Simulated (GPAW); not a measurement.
## Optical spectrum of SnO2 (Cassiterite), level by level

Aim: to see which settings the spectrum of SnO2 (Cassiterite) depends on, and what each costs.

Calculated with GPAW 26.7.0; DFT, PBE, plane-wave PAW (GPAW data sets), scalar-relativistic, RPA, optical limit.

### Step 1. Starting point

It takes space group P4_2/mnm (No. 136, tetragonal). Conventional cell: a = 4.738 Å, b = 4.738 Å, c = 3.187 Å, α = 90.00°, β = 90.00°, γ = 90.00°. Sn has 6 O at 2.05 to 2.06 Å nearest. O has 3 Sn at 2.05 to 2.06 Å nearest. Farther neighbours and most contacts between anions are not listed.

Structure file:

```xyz
6
Lattice="4.7380 0.0000 0.0000 0.0000 4.7380 0.0000 0.0000 0.0000 3.1865" Properties=species:S:1:pos:R:3 pbc="T T T"
Sn    2.3690    2.3690    1.5933
Sn    0.0000    0.0000    0.0000
O     3.8240    0.9140    1.5933
O     3.2830    3.2830    0.0000
O     0.9140    3.8240    1.5933
O     1.4550    1.4550    0.0000
```

### Step 2. Bands for the response

The response needs many more empty bands than the density does.

This step: DFT, PBE, plane-wave PAW (GPAW data sets), scalar-relativistic, bands at fixed density (GPAW 26.7.0).

nscf.py reads:

```python
from ase.dft.bandgap import bandgap
from gpaw import GPAW, FermiDirac

calc = GPAW('gs.gpw').fixed_density(kpts={'size': (7, 7, 10), 'gamma': True}, nbands=72, convergence={'bands': 66},
                                    occupations=FermiDirac(0.001), txt='nscf.txt')
print('gap (eV)', bandgap(calc, output=None)[0])
print('direct gap (eV)', bandgap(calc, direct=True, output=None)[0])
print('top band over the Fermi level (eV)', min(calc.get_eigenvalues(kpt=k)[65] for k in range(len(calc.get_ibz_k_points()))) - calc.get_fermi_level())
calc.write('full.gpw', mode='all')
```

Command:

```console
OMP_NUM_THREADS=1 python nscf.py
```

Numbers of over 12 decimals in the logs are rounded to 6 here.

Log:

```text
Diagonalizing LCAO Hamiltonian
Converting LCAO to pw mode
convergence criteria:
- Maximum integral of absolute [eigenst]ate change: 4e-08 eV^2 / valence electron
maximum number of iterations: 150

SCF iterations
|iter     |      energy | eigst |  dens |
|iter:   1||             | +3.36 |       |
|iter:   2||             | +2.13 |       |
|iter:   3||             | +1.08 |       |
[...]
|iter:  21||             | -6.96 |       |
|iter:  22||             | -7.27 |       |
|iter:  23||             | -7.54c|       |
SCF steps: 23
  __  _  _
 | _ |_)|_||  |
 |__||  | ||/\| - 26.7.0

Versions:
  Python: 3.12.14
  ASE:    3.29.0
  Numpy:  2.5.5
  Scipy:  1.18.1
  Libxc:  7.0.0

Input parameters:
  mode=PW(ecut=550.0),
  convergence={'bands': 66},
  gpts=array([27, 27, 18]),
  kpts=MonkhorstPack(size=(7, 7, 10), gamma=True),
  maxiter=150,
  nbands=72,
  occupations=Occupations(name='fermi-dirac', width=0.001, fixmagmom=False),
  parallel={},
  xc=XC(name='PBE')

--- standard output ---
gap (eV) 1.292863
direct gap (eV) 1.292863
top band over the Fermi level (eV) 33.416282
```

Elapsed: 9.7 min, on 1 thread of Arm Neoverse V1, shared host; peak memory 0.48 GiB.

This step gave:

```
gap on the k-mesh      : 1.293 eV
direct gap on the mesh : 1.293 eV
```

### Step 3. Dielectric function, RPA

Transitions between filled and empty bands, summed over the zone, give the optical response, so mesh, band count and broadening shape it.

The induced potential is part of this response.

This step: DFT, PBE, plane-wave PAW (GPAW data sets), scalar-relativistic, RPA, optical limit (GPAW 26.7.0).

df.py reads:

```python
from gpaw.response.df import DielectricFunction

df = DielectricFunction('full.gpw', frequencies={'type': 'nonlinear', 'domega0': 0.03, 'omega2': 8},
                        ecut=70,
                        eta=0.12,
                        nbands=66,
                        txt='df.txt')
for direction in ['x', 'z']:
    df.get_dielectric_function(xc='RPA', direction=direction, filename=f'df_{direction}.csv')
```

Command:

```console
OMP_NUM_THREADS=1 python df.py
```

Log:

```text
Using integrator: PointIntegrator
NonLinearFrequencyDescriptor(from 0.000 to 57.539 eV, 483 points)
Nonperiodic BCs:  [False False False]
Using integrator: PointIntegrator
NonLinearFrequencyDescriptor(from 0.000 to 57.539 eV, 483 points)
Nonperiodic BCs:  [False False False]

Calculating chi0 body with:
    Ground state adapter containing:
    Number of spins: 1
    Number of kpoints: 490
    Number of irreducible kpoints: 96
    Number of completely occupied states: 26
    Number of partially occupied states: 26

    Linear response parametrization:
    q_c: [0.0, 0.0, 0.0]
[...]
Calculating chi0 optical extensions with:
    Ground state adapter containing:
    Number of spins: 1
    Number of kpoints: 490
    Number of irreducible kpoints: 96
    Number of completely occupied states: 26
    Number of partially occupied states: 26

    Linear response parametrization:
    Number of frequency points: 483
    Planewave cutoff: 70.0
    Number of bands: 66
    Number of planewaves: 97
    Broadening (eta): 0.12
Integrating chi0 head and wings.

Symmetries of q_c:
    Direct symmetries (Uq -> q): 8
    Indirect symmetries (TUq -> q): 0
In total 8 allowed symmetries.

96 groups of equivalent kpoints. 80.408163% reduction.

Integral kind: spectral function wings
```

Wall time 67 s (1 thread); peak memory 0.49 GiB.

This step gave:

- electronic dielectric constant ε∞, mean over x, y and z (by symmetry where fewer were run): 4.228

Sum at mesh points, not converged in k; values under the direct gap are tails of Lorentzian lines. Im ε against photon energy; read off at these points:

```csv
photon energy (eV),E ∥ x,E ∥ z
0.000,0,0
0.250,0.00568,0.00395
0.500,0.0118,0.00801
0.750,0.0189,0.0123
1.000,0.0280,0.0171
1.250,0.0413,0.0224
1.500,0.0651,0.0288
1.750,0.130,0.0367
2.000,0.506,0.0472
2.250,0.370,0.0631
2.500,0.721,0.0931
2.750,0.954,0.151
3.000,1.33,0.412
3.250,1.11,0.950
3.500,1.02,0.709
3.750,1.07,1.07
4.000,1.34,1.75
4.250,1.51,1.24
4.500,1.23,1.95
4.750,1.25,1.64
4.934,1.70,1.80
5.000,1.65,1.73
5.250,1.35,2.38
5.500,1.52,2.04
5.750,2.10,2.60
6.000,2.56,2.16
6.250,2.60,2.48
6.500,3.18,3.49
6.750,3.83,3.87
6.930,4.03,3.03
7.000,3.85,2.97
7.250,3.59,3.19
7.500,2.77,3.77
7.750,2.50,5.23
8.000,2.26,5.75
8.250,2.65,6.18
8.500,2.41,6.87
8.750,2.58,7.74
8.831,2.89,8.16
9.000,3.33,7.36
9.088,3.37,6.53
9.250,3.08,4.67
9.500,3.36,3.98
9.750,4.53,5.01
9.820,4.55,5.26
10.000,3.94,4.92
10.250,3.23,4.07
10.500,3.08,4.03
10.750,2.84,2.83
11.000,2.97,2.68
11.250,2.33,2.67
11.500,2.47,2.48
11.633,2.68,2.49
11.750,2.61,2.26
12.000,2.14,1.52
12.250,2.14,1.57
12.500,2.09,1.89
12.750,2.18,2.14
13.000,2.36,2.12
13.250,2.56,2.25
13.500,2.67,2.45
13.750,2.95,2.97
```

The most distinct maxima of the Im ε (E ∥ x) lie at 3.06, 6.93 and 9.82 eV, the highest at 9.82 eV. 

### Step 4. Scissors of 2 eV

A scissors shift moves all empty bands up rigidly, as a cheap stand-in for the quasiparticle correction.

df.py: that of step 3 with these lines changed.

```diff
@@ -6,2 +6,3 @@
                         nbands=66,
+                        eshift=2,
                         txt='df.txt')
```

Command:

```console
OMP_NUM_THREADS=1 python df.py
```

Log:

```text
Using integrator: PointIntegrator
NonLinearFrequencyDescriptor(from 0.000 to 57.539 eV, 483 points)
Nonperiodic BCs:  [False False False]
Using integrator: PointIntegrator
NonLinearFrequencyDescriptor(from 0.000 to 57.539 eV, 483 points)
Nonperiodic BCs:  [False False False]

Calculating chi0 body with:
    Ground state adapter containing:
    Number of spins: 1
    Number of kpoints: 490
    Number of irreducible kpoints: 96
    Number of completely occupied states: 26
    Number of partially occupied states: 26

    Linear response parametrization:
    q_c: [0.0, 0.0, 0.0]
[...]
Calculating chi0 optical extensions with:
    Ground state adapter containing:
    Number of spins: 1
    Number of kpoints: 490
    Number of irreducible kpoints: 96
    Number of completely occupied states: 26
    Number of partially occupied states: 26

    Linear response parametrization:
    Number of frequency points: 483
    Planewave cutoff: 70.0
    Number of bands: 66
    Number of planewaves: 97
    Broadening (eta): 0.12
Integrating chi0 head and wings.

Symmetries of q_c:
    Direct symmetries (Uq -> q): 8
    Indirect symmetries (TUq -> q): 0
In total 8 allowed symmetries.

96 groups of equivalent kpoints. 80.408163% reduction.

Integral kind: spectral function wings
```

The job ended after 67 s (1 thread; peak memory 0.49 GiB).

This step gave:

| Quantity | Value |
| --- | --- |
| electronic dielectric constant ε∞, mean over x, y and z (by symmetry where fewer were run) | 3.582 |
| main peak of Im epsilon, first axis | 11.79 eV |

The runs together, line E ∥ x. Table of Im ε, E ∥ x by photon energy; read off at these points:

```csv
photon energy (eV),base run,scissors of 2 eV
0.000,0,0
0.250,0.00568,0.00175
0.500,0.0118,0.00352
0.750,0.0189,0.00537
1.000,0.0280,0.00731
1.250,0.0413,0.00940
1.500,0.0651,0.0117
1.750,0.130,0.0143
2.000,0.506,0.0173
2.250,0.370,0.0208
2.500,0.721,0.0252
2.750,0.954,0.0309
3.000,1.33,0.0388
3.250,1.11,0.0511
3.500,1.02,0.0740
3.750,1.07,0.138
4.000,1.34,0.513
4.250,1.51,0.377
4.500,1.23,0.731
4.750,1.25,0.963
4.934,1.70,1.01
5.000,1.65,1.34
5.250,1.35,1.11
5.500,1.52,1.03
5.750,2.10,1.08
6.000,2.56,1.34
6.250,2.60,1.50
6.500,3.18,1.23
6.750,3.83,1.26
6.930,4.03,1.69
7.000,3.85,1.64
7.250,3.59,1.35
7.500,2.77,1.52
7.750,2.50,2.10
8.000,2.26,2.56
8.250,2.65,2.61
8.500,2.41,3.19
8.750,2.58,3.82
8.895,3.11,4.01
9.000,3.33,3.85
9.088,3.37,3.60
9.250,3.08,3.60
9.500,3.36,2.79
9.750,4.53,2.50
9.820,4.55,2.48
10.000,3.94,2.28
10.250,3.23,2.66
10.500,3.08,2.42
10.750,2.84,2.59
11.000,2.97,3.33
11.250,2.33,3.09
11.500,2.47,3.36
11.633,2.68,4.07
11.750,2.61,4.50
11.788,2.55,4.58
12.000,2.14,3.95
12.250,2.14,3.26
12.500,2.09,3.09
12.750,2.18,2.84
13.000,2.36,3.00
13.250,2.56,2.34
13.500,2.67,2.47
13.750,2.95,2.61
```

ε∞ goes from 4.23 to 3.58, at about the same cost with the bands' step included (this step alone took 67 s, against 67 s).

### Step 5. Scissors of 3 eV

df.py: that of step 4 with these lines changed.

```diff
@@ -6,3 +6,3 @@
                         nbands=66,
-                        eshift=2,
+                        eshift=3,
                         txt='df.txt')
```

Command:

```console
OMP_NUM_THREADS=1 python df.py
```

Log:

```text
Using integrator: PointIntegrator
NonLinearFrequencyDescriptor(from 0.000 to 57.539 eV, 483 points)
Nonperiodic BCs:  [False False False]
Using integrator: PointIntegrator
NonLinearFrequencyDescriptor(from 0.000 to 57.539 eV, 483 points)
Nonperiodic BCs:  [False False False]

Calculating chi0 body with:
    Ground state adapter containing:
    Number of spins: 1
    Number of kpoints: 490
    Number of irreducible kpoints: 96
    Number of completely occupied states: 26
    Number of partially occupied states: 26

    Linear response parametrization:
    q_c: [0.0, 0.0, 0.0]
[...]
Calculating chi0 optical extensions with:
    Ground state adapter containing:
    Number of spins: 1
    Number of kpoints: 490
    Number of irreducible kpoints: 96
    Number of completely occupied states: 26
    Number of partially occupied states: 26

    Linear response parametrization:
    Number of frequency points: 483
    Planewave cutoff: 70.0
    Number of bands: 66
    Number of planewaves: 97
    Broadening (eta): 0.12
Integrating chi0 head and wings.

Symmetries of q_c:
    Direct symmetries (Uq -> q): 8
    Indirect symmetries (TUq -> q): 0
In total 8 allowed symmetries.

96 groups of equivalent kpoints. 80.408163% reduction.

Integral kind: spectral function wings
```

Run time: 67 s. Hardware: 1 thread; peak memory 0.49 GiB.

This step gave:

| Item | Value |
| --- | --- |
| electronic dielectric constant ε∞, mean over x, y and z (by symmetry where fewer were run) | 3.362 |
| main peak of Im epsilon, first axis | 12.78 eV |

The Im ε, E ∥ x has structure finer than the step of the table below, so its rows give means over 0.25 eV, whole bins alone (the curve runs from 0 to 14.0 eV). Peaks (eV: height): base run 3.058: 1.52, 6.930: 4.03, 9.820: 4.55; scissors of 3 eV 6.073: 1.52, 9.888: 4.01, 12.750: 4.54.

The runs together, line E ∥ x. Table of Im ε, E ∥ x by photon energy; means over each step:

```csv
photon energy (eV),base run,scissors of 3 eV
0.25,0.00571,0.00118
0.50,0.0118,0.00238
0.75,0.0190,0.00361
1.00,0.0282,0.00488
1.25,0.0417,0.00621
1.50,0.0664,0.00762
1.75,0.139,0.00914
2.00,0.479,0.0108
2.25,0.417,0.0126
2.50,0.744,0.0147
2.75,0.963,0.0171
3.00,1.24,0.0199
3.25,1.17,0.0233
3.50,1.05,0.0276
3.75,1.10,0.0332
4.00,1.35,0.0411
4.25,1.42,0.0534
4.50,1.22,0.0774
4.75,1.31,0.150
5.00,1.59,0.487
5.25,1.34,0.428
5.50,1.54,0.750
5.75,2.10,0.967
6.00,2.54,1.25
6.25,2.65,1.17
6.50,3.16,1.05
6.75,3.78,1.11
7.00,3.82,1.36
7.25,3.53,1.41
7.50,2.82,1.22
7.75,2.48,1.31
8.00,2.33,1.58
8.25,2.60,1.34
8.50,2.44,1.54
8.75,2.63,2.10
9.00,3.27,2.54
9.25,3.11,2.66
9.50,3.41,3.16
9.75,4.39,3.78
10.00,3.94,3.83
10.25,3.30,3.54
10.50,3.08,2.84
10.75,2.89,2.49
11.00,2.90,2.35
11.25,2.38,2.61
11.50,2.48,2.45
11.75,2.58,2.64
12.00,2.17,3.27
12.25,2.12,3.13
12.50,2.10,3.43
12.75,2.18,4.37
13.00,2.38,3.96
13.25,2.58,3.32
13.50,2.69,3.09
13.75,2.94,2.91
```

ε∞ goes from 4.23 to 3.36, at about the same cost with the bands' step included (this step alone took 67 s, against 67 s).

### Step 6. ALDA kernel

ALDA on top of RPA lets exchange and correlation respond too.

This step: DFT, PBE, plane-wave PAW (GPAW data sets), scalar-relativistic, linear-response TDDFT with the ALDA kernel, optical limit (GPAW 26.7.0).

df.py reads:

```python
from gpaw.response.df import DielectricFunction

df = DielectricFunction('full.gpw', frequencies={'type': 'nonlinear', 'domega0': 0.03, 'omega2': 8},
                        ecut=70,
                        eta=0.12,
                        nbands=66,
                        txt='df.txt')
for direction in ['x', 'z']:
    df.get_dielectric_function(xc='ALDA', direction=direction, filename=f'df_{direction}.csv')
```

Command:

```console
OMP_NUM_THREADS=1 python df.py
```

Log:

```text
Using integrator: PointIntegrator
NonLinearFrequencyDescriptor(from 0.000 to 57.539 eV, 483 points)
Nonperiodic BCs:  [False False False]
Using integrator: PointIntegrator
NonLinearFrequencyDescriptor(from 0.000 to 57.539 eV, 483 points)
Nonperiodic BCs:  [False False False]

Calculating chi0 body with:
    Ground state adapter containing:
    Number of spins: 1
    Number of kpoints: 490
    Number of irreducible kpoints: 96
    Number of completely occupied states: 26
    Number of partially occupied states: 26

    Linear response parametrization:
    q_c: [0.0, 0.0, 0.0]
[...]
Calculating chi0 optical extensions with:
    Ground state adapter containing:
    Number of spins: 1
    Number of kpoints: 490
    Number of irreducible kpoints: 96
    Number of completely occupied states: 26
    Number of partially occupied states: 26

    Linear response parametrization:
    Number of frequency points: 483
    Planewave cutoff: 70.0
    Number of bands: 66
    Number of planewaves: 97
    Broadening (eta): 0.12
Integrating chi0 head and wings.

Symmetries of q_c:
    Direct symmetries (Uq -> q): 8
    Indirect symmetries (TUq -> q): 0
In total 8 allowed symmetries.

96 groups of equivalent kpoints. 80.408163% reduction.

Integral kind: spectral function wings
```

The job ended after 81 s (1 thread; peak memory 1.1 GiB).

This step gave:

```
electronic dielectric constant ε∞, mean over x, y and z (by symmetry where fewer were run) : 4.291
```

The Im ε, E ∥ x has structure finer than the step of the table below, so its rows give means over 0.5 eV, whole bins alone (the curve runs from 0 to 14.0 eV). Peaks (eV: height): base run 3.06: 1.52, 6.93: 4.03, 9.82: 4.55; ALDA kernel 3.06: 1.53, 6.93: 4.02, 9.82: 4.70.

The runs together, line E ∥ x. Table of Im ε, E ∥ x by photon energy; means over each step:

```csv
photon energy (eV),base run,ALDA kernel
0.5,0.0120,0.0121
1.0,0.0287,0.0290
1.5,0.0713,0.0720
2.0,0.399,0.402
2.5,0.732,0.741
3.0,1.13,1.14
3.5,1.06,1.07
4.0,1.35,1.36
4.5,1.25,1.24
5.0,1.49,1.48
5.5,1.59,1.59
6.0,2.48,2.47
6.5,3.17,3.14
7.0,3.79,3.78
7.5,2.90,2.92
8.0,2.43,2.48
8.5,2.49,2.55
9.0,3.14,3.22
9.5,3.53,3.67
10.0,3.94,4.07
10.5,3.06,3.15
11.0,2.79,2.80
11.5,2.48,2.52
12.0,2.23,2.28
12.5,2.12,2.22
13.0,2.38,2.58
13.5,2.71,2.92
```

ε∞ goes from 4.23 to 4.29, at about the same cost with the bands' step included (this step alone took 81 s, against 67 s).

### Step 7. ALDA kernel with scissors of 0.5 eV

The adiabatic LDA kernel adds short-range exchange and correlation to the response; in crystals it binds no excitons.

df.py: that of step 6 with these lines changed.

```diff
@@ -6,2 +6,3 @@
                         nbands=66,
+                        eshift=0.5,
                         txt='df.txt')
```

Command:

```console
OMP_NUM_THREADS=1 python df.py
```

Log:

```text
Using integrator: PointIntegrator
NonLinearFrequencyDescriptor(from 0.000 to 57.539 eV, 483 points)
Nonperiodic BCs:  [False False False]
Using integrator: PointIntegrator
NonLinearFrequencyDescriptor(from 0.000 to 57.539 eV, 483 points)
Nonperiodic BCs:  [False False False]

Calculating chi0 body with:
    Ground state adapter containing:
    Number of spins: 1
    Number of kpoints: 490
    Number of irreducible kpoints: 96
    Number of completely occupied states: 26
    Number of partially occupied states: 26

    Linear response parametrization:
    q_c: [0.0, 0.0, 0.0]
[...]
Calculating chi0 optical extensions with:
    Ground state adapter containing:
    Number of spins: 1
    Number of kpoints: 490
    Number of irreducible kpoints: 96
    Number of completely occupied states: 26
    Number of partially occupied states: 26

    Linear response parametrization:
    Number of frequency points: 483
    Planewave cutoff: 70.0
    Number of bands: 66
    Number of planewaves: 97
    Broadening (eta): 0.12
Integrating chi0 head and wings.

Symmetries of q_c:
    Direct symmetries (Uq -> q): 8
    Indirect symmetries (TUq -> q): 0
In total 8 allowed symmetries.

96 groups of equivalent kpoints. 80.408163% reduction.

Integral kind: spectral function wings
```

Run time: 80 s. Hardware: 1 thread; peak memory 1.1 GiB.

Numbers from this step:

```
electronic dielectric constant ε∞, mean over x, y and z (by symmetry where fewer were run) : 4.087
main peak of Im epsilon, first axis                                                        : 10.29 eV
```

[end of part 1 of 2]

[Machine, clock and banner lines and Python warnings are left out of the logs.]

[Logs are printed without paths, hosts, clocks, repeated set-up lines and the standing remarks that a program may print on its own settings, such as how far it seeks lower states.]

[Hosts, paths, dates, database ids (printed as entryN), source tags and the programs' standing remarks are cut or masked in the printed files.]
